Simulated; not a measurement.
# MnH2O2 (model structure): convergence and level of theory in optics, part 2 of 2

Aim: to see which settings the spectrum of MnH2O2 (model structure) depends on, and what each costs. The cell was made here by substitution or stacking, whether or not such a phase is known.

DFT, PBE+U, plane-wave PAW, default files, scalar-relativistic, independent-particle optical response without local fields.

So far. Step 4 (Line width, 0.03 eV): The static polarisability hardly moves (0.8887 to 0.8885 Å), the least direct gap stays at 1.54 eV, the onset goes from 3.46 to 2.25 eV and the strongest peak goes from 8.77 to 8.69 eV, at about the same cost. Step 5 (Functional r2SCAN): The static polarisability goes from 0.889 to 0.730 Å, the least direct gap goes from 1.54 to 2.26 eV and the onset goes from 3.46 to 4.15 eV, at 2.1 times the base run's time.

## Step 7: Coarser mesh, 6×6×1 (continued)

The runs together. The absorbance of the free sheet by photon energy; read off at these points:

```tsv
photon energy (eV)	base run (%)	coarser mesh, 6×6×1 (%)
1.250	2.3e-5	2.3e-5
1.500	0.00602	0.00602
1.750	0.0450	0.0450
2.000	0.0933	0.0934
2.250	0.360	0.360
2.500	0.425	0.425
2.750	0.372	0.372
3.000	0.341	0.341
3.250	0.327	0.327
3.500	0.618	0.618
3.750	1.46	1.46
3.850	1.51	1.51
4.000	1.43	1.43
4.250	1.34	1.34
4.500	1.14	1.14
4.750	1.01	1.01
5.000	0.991	0.990
5.250	1.38	1.38
5.500	1.43	1.43
5.750	1.28	1.28
6.000	1.53	1.53
6.250	1.68	1.68
6.500	2.61	2.61
6.750	3.66	3.66
7.000	3.61	3.61
7.250	3.71	3.71
7.500	4.14	4.14
7.750	4.79	4.79
8.000	5.09	5.09
8.200	5.50	5.50
8.250	5.43	5.43
8.500	4.40	4.40
8.750	5.76	5.76
9.000	5.54	5.54
9.250	4.58	4.58
9.500	3.48	3.48
9.750	3.30	3.30
10.000	3.74	3.74
```

The static polarisability hardly moves (0.8887 to 0.8884 Å), the least direct gap stays at 1.54 eV, the onset stays at 3.46 eV and the strongest peak stays at 8.77 eV, in 52 % of the base run's time.

## Step 8: Functional LDA

The cell stays as it is, so only the potential changes with the functional.

This step: DFT, LDA+U, plane-wave PAW, default files, scalar-relativistic, independent-particle optical response without local fields.

The input, input.yaml:

```yaml
crystal:
  lattice:
    - [3.3907633634, 0.0, 0.0]
    - [-1.6953816817, 2.9364872109, 0.0]
    - [0.0, 0.0, 19.07]
  atoms:
    - { symbol: Mn, position: [0.3333333333, 0.6666666667, 0.5], spin: 4.0 }
    - { symbol: O, position: [0.0, 0.0, 0.5560085658] }
    - { symbol: O, position: [0.6666666667, 0.3333333333, 0.4439914342] }
    - { symbol: H, position: [0.0, 0.0, 0.6067021641] }
    - { symbol: H, position: [0.6666666667, 0.3333333333, 0.3932978359] }
magnetization:
  spin_polarized: true
kpoints:
  mp_grid: { grid: [9, 9, 1] }
scf:
  occupations: { method: gaussian, width: 0.02 }
hamiltonian:
  xc: lda
  pseudopotentials: { kind: paw }
  hubbard: [{ species: Mn, l: d, u_eff: 3.9 }]
output:
  optics:
    e_range: [0, 10]
    de: 0.05
    sigma: 0.15
    nscf_kmesh: { grid: [12, 12, 1] }
    bands: { spectra_wanted_up_to: 10 }
```

The run is started by

```bash
$ dft run input.yaml --threads 4 --pin off --max-ram 8192MiB --backend cpu --events-out ev --progress --plain --runs-dir out
```

Numbers of over 12 decimals in the logs are rounded to 6 here.

Log:

```text
[...]
Crystal: 5 atoms, lattice volume = 189.879 Å³
Basis set: ecut = 420 eV, 3723 PW (Γ)
Bands: 22, of which v1, the nominal top of the filled ones, is band 15 counted from 1 (14 counted from 0)
[...]
k-points: 12 of 81
[...]
SCF 1 converged in 16 iterations: F = -4981.915253 eV  dr2 = 1.32e-12
[...]
SCF converged after 16 iterations
Magnetization: 5.0000 μB (17.0000 up, 12.0000 down)
[...]
Free energy (F): -4981.915253 eV
[...]
Fermi energy:    -0.441844 eV
[...]
(head of the table of spectra)
# eps_inf(xx yy zz) = 1.626910 1.626910 1.550144
# eps_inf_bands = all
# eps_inf_summed_bands(xx yy zz) = 1.553786 1.553786 1.484453
# eps_inf_completed(xx yy zz) = 1.626910 1.626910 1.550144
# k_sum = mesh_cells
# eps2_relative_error = 0.0012
# eps_inf_relative_error = 0.0059
# f_sum_n_eff(xx yy zz) = 9.405647 9.405647 11.194430 of n_electrons = 29.000000
# f_sum_n_eff_momentum_only(xx yy zz) = 7.334788 7.334788 9.101768
# n_bands = 41
# n_bands_set_by = photon_energy
# valid_up_to_ev = 14.242092
# evaluated_top_ev = 99.050000
# all_electron_strengths = true
# band_completion = completed
# lanczos_steps = 10
# wanted_up_to_ev = 10.000000
# change_inside_cells = 0.0010 (estimated)
```

The job ended after 38 s (4 threads of Intel Xeon Platinum 8259CL at 2.50GHz (Skylake/Cascade Lake), shared host; peak memory 1.1 GiB; 2.3 min of CPU time).

This step gave:

| Property | Result |
| --- | --- |
| site moments | 4.288, 0.02475, 0.02475, 0.002709, 0.002709 μB |
| static polarisability along x | 0.9514 Å |
| onset (0.5 % absorbance, or the direct gap if higher) | 2.338 eV |
| strongest absorbance peak | 7.946 eV |
| peak absorbance | 5.836 % |
| least direct gap on the mesh | 1.497 eV |
| spectra valid up to | 14.24 eV |
| program's estimate of the k-sum error in Im epsilon | 0.12 % |
| electrons in the f-sum | 9.406 |

The absorbance of the free sheet has structure finer than the step of the table below, so its rows give means over 0.5 eV, whole bins alone (the curve runs from 0 to 10 eV). Peaks (eV: height): base run 8.20: 5.50, 8.75: 5.76; functional LDA 7.95: 5.84, 8.60: 5.64.

The runs together. The absorbance of the free sheet by photon energy; means over each step:

```tsv
photon energy (eV)	base run (%)	functional LDA (%)
1.0	0	6.4e-6
1.5	0.0125	0.0174
2.0	0.135	0.137
2.5	0.410	0.503
3.0	0.344	0.430
3.5	0.744	0.834
4.0	1.44	1.65
4.5	1.15	1.36
5.0	1.07	1.20
5.5	1.39	1.57
6.0	1.49	1.86
6.5	2.61	3.40
7.0	3.70	3.93
7.5	4.19	4.75
8.0	5.14	5.32
8.5	4.98	5.06
9.0	5.42	4.80
9.5	3.62	3.62
```

The static polarisability goes from 0.889 to 0.951 Å, the least direct gap goes from 1.54 to 1.50 eV, the onset goes from 3.46 to 2.34 eV and the strongest peak goes from 8.77 to 7.95 eV, at about the same cost.

## Step 9: Runs side by side

Missteps, static runs and runs along another axis are left out of this table.

Times are for 4 threads of Intel Xeon Platinum 8259CL at 2.50GHz (Skylake/Cascade Lake), shared host. Results by setting:

```tsv
no.	run	static polarisability along x (Å)	onset (0.5 % absorbance, or the direct gap if higher) (eV)	least direct gap on the mesh (eV)	time	memory (GiB)
1	spectrum	0.8887	3.458	1.539	36 s	1.2
2	line width, 0.03 eV	0.8885	2.248	1.539	38 s	1.0
3	functional r2SCAN	0.7302	4.147	2.262	76 s	1.5
4	coarser mesh, 6×6×1	0.8884	3.458	1.539	19 s	0.92
5	functional LDA	0.9514	2.338	1.497	38 s	1.1
```

## Step 10: Outcome

| Property | Result |
| --- | --- |
| static polarisability along x | 0.889 Å |
| onset (0.5 % absorbance, or the direct gap if higher) | 3.46 eV |
| strongest absorbance peak | 8.77 eV |
| peak absorbance | 5.77 % |

**Reading.** The static polarisability, missteps apart, moves most in “functional r2SCAN” (-18 %) and “functional LDA” (+7 %). It changes by under 1 % in “coarser mesh, 6×6×1” and “line width, 0.03 eV”. The absorbance passes 0.5 % only at 3.46 eV, 1.92 eV above the least direct gap: the lowest transitions are weak or forbidden for this polarisation, or few states take part. Across the runs of step 9 the static polarisability along x runs from 0.730 Å (functional r2SCAN) to 0.951 Å (functional LDA), while the wall time spans a factor of 4.1. Excitons and phonon-assisted transitions are missing, and so are local fields. In the base run ε includes the program's bounded estimate of what the bands above those summed add. The magnetic state comes from one start and need not be the lowest. In the base run the cell is 19.1 Å high, and the in-plane polarisability is (ε − 1) times that height over 4π; a run in another cell uses its own height.

[Logs are printed without paths, hosts, clocks, repeated set-up lines and the standing remarks that a program may print on its own settings, such as how far it seeks lower states.]

[Hosts, paths, dates, database ids (printed as entryN), source tags and the programs' standing remarks are cut or masked in the printed files.]
